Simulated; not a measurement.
# Preparing Li9S3N (Pm-3m) as a host crystal

Before any defect goes in: Li9S3N (Pm-3m) at rest, and how it screens a charge.

Method: plane-wave PAW DFT, PBEsol; relaxation of the host's cell and atoms, in the first sound run; inputs show where later runs differ.

## Step 1: Starting point

The structure is cubic, space group Pm-3m (No. 221). Conventional cell: a = 5.456 Å, b = 5.456 Å, c = 5.456 Å, α = 90.00°, β = 90.00°, γ = 90.00°. Nearest to Li lie 1 N at 2.05 Å and 3 Li at 2.37 Å and 3 S at 2.48 Å. Li has 8 Li at 2.68 Å and 6 S at 2.73 Å nearest. S has 10 Li at 2.48 to 2.73 Å nearest. Nearest to N lie 8 Li at 2.05 Å. Farther neighbours and most contacts between anions are not listed.

## Step 2: Host cell relaxation

Cell and atoms are relaxed together, until forces and stress fall under their thresholds.

The input, cell/input.yaml:

```yaml
crystal:
  lattice:
    - [5.4557758, 0.0, 0.0]
    - [0.0, 5.4557758, 0.0]
    - [0.0, 0.0, 5.4557758]
  atoms:
    - { symbol: Li, position: [0.78313972, 0.21686028, 0.78313972] }
    - { symbol: Li, position: [0.21686028, 0.21686028, 0.21686028] }
    - { symbol: Li, position: [0.78313972, 0.78313972, 0.78313972] }
    - { symbol: Li, position: [0.21686028, 0.78313972, 0.21686028] }
    - { symbol: Li, position: [0.78313972, 0.21686028, 0.21686028] }
    - { symbol: Li, position: [0.78313972, 0.78313972, 0.21686028] }
    - { symbol: Li, position: [0.5, 0.5, 0.5] }
    - { symbol: Li, position: [0.21686028, 0.78313972, 0.78313972] }
    - { symbol: Li, position: [0.21686028, 0.21686028, 0.78313972] }
    - { symbol: S, position: [0.5, 0.5, 0.0] }
    - { symbol: S, position: [0.0, 0.5, 0.5] }
    - { symbol: S, position: [0.5, 0.0, 0.5] }
    - { symbol: "N", position: [0.0, 0.0, 0.0] }
basis:
  ecutwfc: 420
  xc_grid: 2
hamiltonian:
  xc: pbesol
kpoints:
  mp_grid: { grid: [5, 5, 5] }
scf:
  occupations: { method: fixed }
  max_iter: 100
relax:
  f_tol: 0.005
  max_steps: 60
  cell: {}
output:
  forces: true
  stress: true
checkpoint:
  write: "../cell.run"
  compress: false
  write_wavefunctions: false
  write_every: 100000
```

On the command line:

```sh
$ dft run input.yaml --threads 8 --pin off --max-ram 14131MiB --backend cpu --events-out ev --progress --plain --runs-dir out
```

Numbers of over 12 decimals in the logs are rounded to 6 here.

What it wrote:

```text
[... repeated set-up lines and file paths are left out, and long positions are rounded to six places ...]
Engine: dft, aarch64-unknown-linux-gnu
Pseudopotentials: kind: paw
Pseudopotential: Li, paw, valence charge 3, recommended cutoff 420 eV (normal), Li.paw
Pseudopotential: S, paw, valence charge 6, recommended cutoff 420 eV (normal), S.paw
Pseudopotential: N, paw, valence charge 5, recommended cutoff 420 eV (normal), N.paw
Functional definition: PBEsol
  exchange = pbesol_x
  correlation = pbesol_c
Crystal: 13 atoms, lattice volume = 162.394 Å³
Basis set: ecut = 420 eV, 3191 PW (Γ), exchange–correlation on 80×80×80 points (8 copies of the dense FFT grid, shifted against one another)
Bands: 38, of which v1, the nominal top of the filled ones, is band 25 counted from 1 (24 counted from 0)
Symmetry: 48 space group operations
Space group: Pm-3m (ITA 221), of the structure as read, at distance tolerance 5.5e-5 Å
k-points: 10 of 125
Non-local potential: Li, projectors of the file, l = 0: 3, l = 1: 2, l = 2: 1
Non-local potential: S, projectors of the file, l = 0: 2, l = 1: 2, l = 2: 2
Non-local potential: N, projectors of the file, l = 0: 2, l = 1: 2, l = 2: 1
PAW form: soft (Blöchl's): semilocal exchange-correlation on the pseudo side does not see the compensation charge
PAW frozen core: S, regenerated for the run's functional, and the local potential with it (the file was generated under x = pbe(κ = 0.804, μ = 0.219515), c = pbe(β = 0.066725))
PAW frozen core: N, regenerated for the run's functional, and the local potential with it (the file was generated under x = pbe(κ = 0.804, μ = 0.219515), c = pbe(β = 0.066725))
PAW one-centre angular grid: Li, 110 points (default); XC on 64 Gauss nodes
PAW one-centre angular grid: S, 110 points (default); XC on 64 Gauss nodes
PAW one-centre angular grid: N, 110 points (default); XC on 64 Gauss nodes
Initial density: superposition of atomic densities (neutral atoms: chi_scale 0, normalization atom), corrected by the library's trained network
Initial wavefunctions: pseudopotential atomic-orbital guess
Functional: x = pbesol(κ = 0.804, μ = 0.123457), c = pbesol(β = 0.046)
SCF iter   1: F=—  HF=-4874.027516 eV  |F-HF|=—  |Δ(HF+E_count)|=         —  Δρ=5.71e-3  dr2=7.10e-2  ethr=1.77e-3  ⟨swp⟩=5.3  Hψ=1438  notcnv=0  defer=94
preconditioner: auto → Resta (q_TF=auto, 2.242 Å⁻¹)  ε∞=3.5  [insulator: Δε(μ)=2.258 eV  Ē_g=10.428 eV  n_scr=26 (ndim 8)  ℏωp=16.5 eV  f_vac=0.000  ε∞_Penn≈3.5]
SCF iter   2: F=—  HF=-4874.007119 eV  |F-HF|=—  |Δ(HF+E_count)|=   2.04e-2  Δρ=2.38e-3  dr2=1.06e-2  ethr=1.42e-4  ⟨swp⟩=2.0  Hψ=609  notcnv=0  defer=108
SCF iter   3: F=—  HF=-4874.004409 eV  |F-HF|=—  |Δ(HF+E_count)|=   2.71e-3  Δρ=1.09e-3  dr2=2.59e-3  ethr=2.13e-5  ⟨swp⟩=2.1  Hψ=450  notcnv=0  defer=49
automatic band count: iteration 3 solves 32 bands in place of 38: the levels show a gap, and the empty bands left out lie too high to hold charge; the band table lists the bands solved (type scf.n_extra_bands for more)
SCF iter   4: F=—  HF=-4874.003790 eV  |F-HF|=—  |Δ(HF+E_count)|=   6.18e-4  Δρ=2.95e-4  dr2=1.64e-4  ethr=5.17e-6  ⟨swp⟩=2.0  Hψ=445  notcnv=0  defer=47
SCF iter   5: F=—  HF=-4874.003764 eV  |F-HF|=—  |Δ(HF+E_count)|=   2.63e-5  Δρ=3.54e-5  dr2=3.29e-6  ethr=3.29e-7  ⟨swp⟩=2.6  Hψ=480  notcnv=0  defer=29
SCF iter   6: F=—  HF=-4874.003795 eV  |F-HF|=—  |Δ(HF+E_count)|=   3.09e-5  Δρ=9.79e-6  dr2=1.55e-7  ethr=6.57e-9  ⟨swp⟩=2.0  Hψ=538  notcnv=0  defer=23
SCF iter   7: F=-4874.003795 eV  HF=-4874.003795 eV  |F-HF|=4.97e-10  |Δ(HF+E_count)|=   4.54e-8  Δρ=1.08e-6  dr2=2.24e-9  ethr=2.00e-10  ⟨swp⟩=4.0  Hψ=965  notcnv=0
SCF 1 converged in 7 iterations: F = -4874.003795 eV  dr2 = 2.24e-9
  greatest PAW one-centre occupation: 1.000 electrons in one spin orbital (limit 2), on the Li atom at site 8 (counted from 0), in its partial waves of l = 0
relax step   1: F+E_penalty+E_count = -4874.00379505 eV  Δ(F+E_penalty+E_count) = +0.000e0 eV  max|allowed force component| = 5.563e-3 eV/Å  Δτ_max = 0.0000 Å  P = -0.022 GPa  Ω = 162.394 Å³  (7 SCF iters, dr2 threshold 1.00e-7 eV, accepted)
[... the SCF cycles and remarks between the steps are left out from here to the last step ...]
relax step   2: F+E_penalty+E_count = -4874.00388174 eV  Δ(F+E_penalty+E_count) = -8.669e-5 eV  max|allowed force component| = 9.579e-4 eV/Å  Δτ_max = 0.0010 Å  P = +0.000 GPa  Ω = 162.300 Å³  energy of the carried Pulay correction = +3.658e-5 eV  (6 SCF iters, dr2 threshold 1.93e-9 eV, accepted)
Initial wavefunctions: pseudopotential atomic-orbital guess (no wavefunctions were taken with the density)
iter 1 solved again at ethr=1.02e-7 eV; its pass at ethr=3.10e-3 eV (dr2=5.12e-5 eV) is discarded
SCF iter   1: F=—  HF=-4874.003858 eV  |F-HF|=—  |Δ(HF+E_count)|=         —  Δρ=1.53e-6  dr2=4.33e-9  ethr=1.02e-7  ⟨swp⟩=2.9  Hψ=2236  notcnv=0  defer=107
eigensolver tolerance schedule: the retry pair's looser diagonalisation over-reported the residual by 11804.39 of it (diagonalisation noise at 0.64 of the residual, at the tolerance the schedule requests for it); [...]
SCF iter   2: F=—  HF=-4874.003882 eV  |F-HF|=—  |Δ(HF+E_count)|=   2.37e-5  Δρ=1.22e-6  dr2=3.21e-9  ethr=8.67e-12  ⟨swp⟩=3.0  Hψ=674  notcnv=0  defer=96
SCF iter   3: F=—  HF=-4874.003882 eV  |F-HF|=—  |Δ(HF+E_count)|=  3.27e-10  Δρ=6.67e-7  dr2=9.34e-10  ethr=6.41e-12  ⟨swp⟩=2.0  Hψ=328  notcnv=0  defer=96
SCF iter   4: F=—  HF=-4874.003882 eV  |F-HF|=—  |Δ(HF+E_count)|=  2.09e-11  Δρ=4.51e-7  dr2=4.17e-10  ethr=1.87e-12  ⟨swp⟩=1.0  Hψ=301  notcnv=0  defer=96
SCF iter   5: F=-4874.003882 eV  HF=-4874.003882 eV  |F-HF|=8.19e-12  |Δ(HF+E_count)|=  3.27e-11  Δρ=1.80e-7  dr2=6.65e-11  ethr=1.00e-12  ⟨swp⟩=2.7  Hψ=1103  notcnv=0
SCF 3 converged in 5 iterations: F = -4874.003882 eV  dr2 = 6.65e-11
relax step   3: F+E_penalty+E_count = -4874.00388174 eV  Δ(F+E_penalty+E_count) = -2.547e-11 eV  max|allowed force component| = 9.584e-4 eV/Å  Δτ_max = 0.0000 Å  P = -0.000 GPa  Ω = 162.300 Å³  stress off target by 1.27e-5 GPa  SCF on the basis re-selected at this cell (its energy is not comparable with the rows above)  (5 SCF iters)
basis re-selected at this cell: Δ(F+E_penalty+E_count) = -2.547e-11 eV, ΔP = -0.000 GPa vs the last step (what re-selecting the basis moved, of the pressure what is left beyond the Pulay correction that the steps carried, after the strain that the cell walked [...]
SCF converged after 5 iterations
Free energy (F): -4874.003882 eV
Harris-Foulkes:  -4874.003882 eV  (|F-HF|=8.19e-12)
Internal energy: -4874.003882 eV  (E = F + TS)
E sigma→0 (E₀):  -4874.003882 eV
Fermi energy:    3.685135 eV
--- Per-component energies (eV) ---
  E_band       = -743.187795
  E_kinetic    = 656.770229
  E_local      = -1589.579508  (includes V_loc(G=0)·N_el)
  E_nonlocal   = -166.897350
  E_hartree    = 483.298239
  E_xc         = -450.125693
  E_vxc        = -471.044420  (∫ρ·V_xc dr)
  E_paw        = -2051.347238  (= ΣΔE_a)
  E_vpaw       = -139.033510  (= ΣTr[D̂ρ^β])
  E_aug_tail   = 0.000258  (compensation charges beyond the density's cutoff)
  E_ewald      = -1756.336767
  E_core_change = 0.213947  (= ΣΔE_core)
  E_smearing   = -0.000000  (= −TS)
  E_closure    = -0.000000  (closes the sum)
  Σ components = -4874.003882   (vs F -4874.003882, Δ=0.00e0)
--- Forces (eV/Å), atoms counted from 1 ---
  atom   1  Li    -0.00095838     0.00095838    -0.00095838
  atom   2  Li     0.00095838     0.00095838     0.00095838
  atom   3  Li    -0.00095838    -0.00095838    -0.00095838
  atom   4  Li     0.00095838    -0.00095838     0.00095838
  atom   5  Li    -0.00095838     0.00095838     0.00095838
  atom   6  Li    -0.00095838    -0.00095838     0.00095838
  atom   7  Li     0.00000000    -0.00000000    -0.00000000
  atom   8  Li     0.00095838    -0.00095838    -0.00095838
  atom   9  Li     0.00095838     0.00095838    -0.00095838
  atom  10  S      0.00000000     0.00000000    -0.00000000
  atom  11  S      0.00000000    -0.00000000    -0.00000000
  atom  12  S     -0.00000000     0.00000000     0.00000000
  atom  13  N     -0.00000000    -0.00000000    -0.00000000
  max |Σ_I F_I| component: 8.13e-18 eV/Å
--- Stress (GPa, compression-positive) ---
       -0.000013      -0.000000      -0.000000
       -0.000000      -0.000013       0.000000
       -0.000000       0.000000      -0.000013
  P = ⅓ Tr σ = -0.0000 GPa (-0.000 kbar)
--- Relaxed structure (2 steps of the walk, 2 accepted, 1 SCFs on fresh bases) ---
  F+E_penalty+E_count = -4874.00388174 eV   max|allowed force component| = 9.584e-4 eV/Å   (the final SCF, on the basis selected at the relaxed cell)
  cell:  # Å, volume = 162.3003 Å³
    - [5.454728, 0.0, 0]
    - [0.0, 5.454728, 0]
    - [0, 0, 5.454728]
  atoms:
    - { symbol: Li, position: [0.783037, 0.216963, 0.783037] }
    - { symbol: Li, position: [0.216963, 0.216963, 0.216963] }
    - { symbol: Li, position: [0.783037, 0.783037, 0.783037] }
    - { symbol: Li, position: [0.216963, 0.783037, 0.216963] }
    - { symbol: Li, position: [0.783037, 0.216963, 0.216963] }
    - { symbol: Li, position: [0.783037, 0.783037, 0.216963] }
    - { symbol: Li, position: [0.5, 0.5, 0.5] }
    - { symbol: Li, position: [0.216963, 0.783037, 0.783037] }
    - { symbol: Li, position: [0.216963, 0.216963, 0.783037] }
    - { symbol: S, position: [0.5, 0.5, 0] }
    - { symbol: S, position: [0, 0.5, 0.5] }
    - { symbol: S, position: [0.5, 0, 0.5] }
    - { symbol: N, position: [0, 0, 0] }
```

It took 2.4 s on 8 threads of Arm Neoverse V1, shared host; peak memory 0.66 GiB.

Little changed from the start: no atom moved by 0.005 Å and no cell edge by 0.1 %.

Numbers from this step:

| Property | Result |
| --- | --- |
| pressure | -1.27e-5 GPa |

## Step 3: Dielectric tensors of the host

The response to a uniform electric field gives the electronic dielectric tensor.

This step: plane-wave PAW DFPT, PBEsol; dielectric tensors, Born charges and zone-centre modes of the host.

The input, eps/input.yaml:

```yaml
crystal:
  lattice:
    - [5.4547280184, 0.0, 0.0]
    - [0.0, 5.4547280184, 0.0]
    - [0.0, 0.0, 5.4547280184]
  atoms:
    - { symbol: Li, position: [0.7830372633, 0.2169627367, 0.7830372633] }
    - { symbol: Li, position: [0.2169627367, 0.2169627367, 0.2169627367] }
    - { symbol: Li, position: [0.7830372633, 0.7830372633, 0.7830372633] }
    - { symbol: Li, position: [0.2169627367, 0.7830372633, 0.2169627367] }
    - { symbol: Li, position: [0.7830372633, 0.2169627367, 0.2169627367] }
    - { symbol: Li, position: [0.7830372633, 0.7830372633, 0.2169627367] }
    - { symbol: Li, position: [0.5, 0.5, 0.5] }
    - { symbol: Li, position: [0.2169627367, 0.7830372633, 0.7830372633] }
    - { symbol: Li, position: [0.2169627367, 0.2169627367, 0.7830372633] }
    - { symbol: S, position: [0.5, 0.5, 0.0] }
    - { symbol: S, position: [0.0, 0.5, 0.5] }
    - { symbol: S, position: [0.5, 0.0, 0.5] }
    - { symbol: "N", position: [0.0, 0.0, 0.0] }
basis:
  ecutwfc: 420
hamiltonian:
  xc: pbesol
kpoints:
  mp_grid: { grid: [5, 5, 5] }
scf:
  occupations: { method: fixed }
  max_iter: 100
phonons:
  method: dfpt
  dielectric: true
  rigid_motions: translations
```

What it wrote:

```text
[...]
Crystal: 13 atoms, lattice volume = 162.300 Å³
Basis set: ecut = 420 eV, 3191 PW (Γ), exchange–correlation on 80×80×80 points (8 copies of the dense FFT grid, shifted against one another)
Bands: 38, of which v1, the nominal top of the filled ones, is band 25 counted from 1 (24 counted from 0)
Symmetry: 48 space group operations
k-points: 63 of 125 (irreducible under 1 space group operation, time reversal used)
[...]
SCF iter   1: F=—  HF=-4874.028429 eV  |F-HF|=—  |Δ(HF+E_count)|=         —  Δρ=5.70e-3  dr2=7.05e-2  ethr=1.77e-3  ⟨swp⟩=5.0  Hψ=8880  notcnv=0  defer=587
[...]
SCF iter   8: F=-4874.003882 eV  HF=-4874.003882 eV  |F-HF|=1.09e-11  |Δ(HF+E_count)|=  1.89e-10  Δρ=1.95e-7  dr2=9.91e-11  ethr=1.00e-12  ⟨swp⟩=13.6  Hψ=18805  notcnv=0
SCF 1 converged in 8 iterations: F = -4874.003882 eV  dr2 = 9.91e-11
[...]
NSCF: frozen V_eff on 7 k-points
DFPT response loops at Γ: preconditioner auto → Resta (q_TF=auto, 2.242 Å⁻¹)  ε∞=5.0 (no band partly filled); β = 1.00, the filter's whole step (`scf.mixing.beta` (0.50) is not read by the response loops at its default; [...]
── the response to a field inside a basis, on 6×6×6 k-points: an SCF that follows is theirs, and a resumed run solves both again ──
Bands: 26, of which v1, the nominal top of the filled ones, is band 25 counted from 1 (24 counted from 0)
k-points: 10 of 216
[...]
Eigensolver: Dense (10 Hₖ)
SCF iter   1: F=—  HF=-4873.972676 eV  |F-HF|=—  |Δ(HF+E_count)|=         —  Δρ=1.31e-4  dr2=8.01e-6  ethr=1.00e-1
[...]
SCF iter   4: F=-4873.972679 eV  HF=-4873.972679 eV  |F-HF|=6.51e-9  |Δ(HF+E_count)|=   1.00e-7  Δρ=2.95e-6  dr2=1.75e-8  ethr=1.26e-9
SCF 1 converged in 4 iterations: F = -4873.972679 eV  dr2 = 1.75e-8
[...]
SCF converged after 8 iterations
Free energy (F): -4874.003882 eV
[...]
Internal energy: -4874.003882 eV  (E = F + TS)
E sigma→0 (E₀):  -4874.003882 eV
Fermi energy:    3.685134 eV
[...]
--- Band table (eV; the first three rows and the last of 63) ---
[...]
[... further k-points left out ...]
--- Phonons (Γ-DFPT): 5 representative perturbations + reference, on 63 of 125 k-points (Σ response iterations 17) ---
  k mesh reduced under 1 symmetry operation, with k and −k counted as one. Each operation leaves every solved perturbation unchanged. A smaller set is not considered because the run solves the response to a homogeneous field
  ASR residual: 1.488e-4 → 0.000e0 eV/Å²; symmetrization residual: 3.250e-6 eV/Å²
  ASR residual per site (eV/Å²): 2.40e-5 2.40e-5 2.40e-5 2.40e-5 2.40e-5 2.40e-5 8.36e-5 2.40e-5 2.40e-5 1.49e-4 1.49e-4 1.49e-4 3.96e-5
  Γ frequencies (cm⁻¹): 0.00 0.00 0.00 178.61 178.61 178.61 183.80 183.80 210.73 210.73 210.73 225.80 225.80 225.80 264.90 264.90 264.90 290.22 290.22 290.22 297.10 297.10 297.10 316.54 442.45 442.45 442.45 442.97 442.97 442.97 451.72 451.72 451.72 505.27 [...]
  ε∞ (high-frequency dielectric tensor):
        4.535499     0.000000     0.000000
        0.000000     4.535499     0.000000
        0.000000     0.000000     4.535499
  ε⁰ (static dielectric tensor: ions relaxed, cell fixed):
       11.176067     0.000000     0.000000
        0.000000    11.176067     0.000000
        0.000000     0.000000    11.176067
  ε⁰ − ε∞ (ionic part):
        6.640567     0.000000     0.000000
        0.000000     6.640567     0.000000
        0.000000     0.000000     6.640567
  softest optical mode at Γ: 178.61 cm⁻¹; the repairs (sum rule, projections) moved no ω² at Γ by more than (2.87 cm⁻¹)²
  Born effective charges Z* (e; rows j = field, columns β = displacement):
    site 0:
         0.88390    0.01412   -0.01412
         0.01412    0.88390    0.01412
        -0.01412    0.01412    0.88390
    site 1:
         0.88390   -0.01412   -0.01412
        -0.01412    0.88390   -0.01412
        -0.01412   -0.01412    0.88390
    site 2:
         0.88390   -0.01412   -0.01412
        -0.01412    0.88390   -0.01412
        -0.01412   -0.01412    0.88390
    site 3:
         0.88390    0.01412   -0.01412
         0.01412    0.88390    0.01412
        -0.01412    0.01412    0.88390
    site 4:
         0.88390    0.01412    0.01412
         0.01412    0.88390   -0.01412
         0.01412   -0.01412    0.88390
    site 5:
         0.88390   -0.01412    0.01412
        -0.01412    0.88390    0.01412
         0.01412    0.01412    0.88390
    site 6:
         1.23865    0.00000   -0.00000
         0.00000    1.23865   -0.00000
        -0.00000    0.00000    1.23865
    site 7:
         0.88390    0.01412    0.01412
         0.01412    0.88390   -0.01412
         0.01412   -0.01412    0.88390
    site 8:
         0.88390   -0.01412    0.01412
        -0.01412    0.88390    0.01412
         0.01412    0.01412    0.88390
    site 9:
        -1.85058    0.00000    0.00000
         0.00000   -1.85058   -0.00000
        -0.00000    0.00000   -2.22831
    site 10:
        -2.22831   -0.00000   -0.00000
[...]
site 11:
[...]
site 12:
[...]
Z* charge neutrality: 1.643e-4 e pre-enforcement
  solved inside a basis spanned on kpoints, on 6×6×6 k-points, its susceptibility summed on 10×10×10: ε∞ is read to err by 1.5e-2, Z* by 9.3e-3 e (field_mesh: kpoints solves on kpoints); Z* is corrected for what the basis lacks
  optical modes at Γ without the LO–TO term, one row a degenerate level:
      ω (cm⁻¹)  modes    IR ((D/Å)²/amu)
[...]
optical modes at Γ + LO–TO along q̂ = [1.0000, 0.0000, 0.0000]:
      ω (cm⁻¹)  modes    IR ((D/Å)²/amu)
[...]
optical modes at Γ + LO–TO along q̂ = [0.0000, 1.0000, 0.0000]:
      ω (cm⁻¹)  modes    IR ((D/Å)²/amu)
[...]
optical modes at Γ + LO–TO along q̂ = [0.0000, 0.0000, 1.0000]:
      ω (cm⁻¹)  modes    IR ((D/Å)²/amu)
[...]
290.22      2            19.0665
        297.10      3             0.0000
        316.54      1             0.0000
        327.32      1             4.8258
        442.45      2            42.7385
        442.97      3             0.0000
        451.72      3             0.0000
        494.29      1             4.1639
        505.27      2             4.5573
        546.79      1            33.3523
        558.98      2             0.0000
        585.90      1             0.0000
```

It took 51 s on 8 threads; peak memory 2 GiB; 6 min of CPU time.

Reading the cycles: dr2 is the Hartree energy of the density residual (eV), the measure of convergence; HF is the Harris–Foulkes estimate of the energy, which meets the free energy F at convergence.

Electronic dielectric tensor:

```
4.54 0.00 0.00
0.00 4.54 0.00
0.00 0.00 4.54
```

Static dielectric tensor:

```
11.18  0.00  0.00
 0.00 11.18  0.00
 0.00  0.00 11.18
```

The electronic dielectric tensor is isotropic, 4.54. The static dielectric tensor is isotropic, 11.18.

(Part 1 of 2 ends here.)

[Logs are printed without paths, hosts, clocks, repeated set-up lines and the standing remarks that a program may print on its own settings, such as how far it seeks lower states.]

[Hosts, paths, dates, database ids (printed as entryN), source tags and the programs' standing remarks are cut or masked in the printed files.]

[Runs of the host that timed out are not shown.]

[For some hosts the program warned that the k-mesh of the response run may be too coarse for force constants and the static dielectric constant; such warnings are not always shown.]
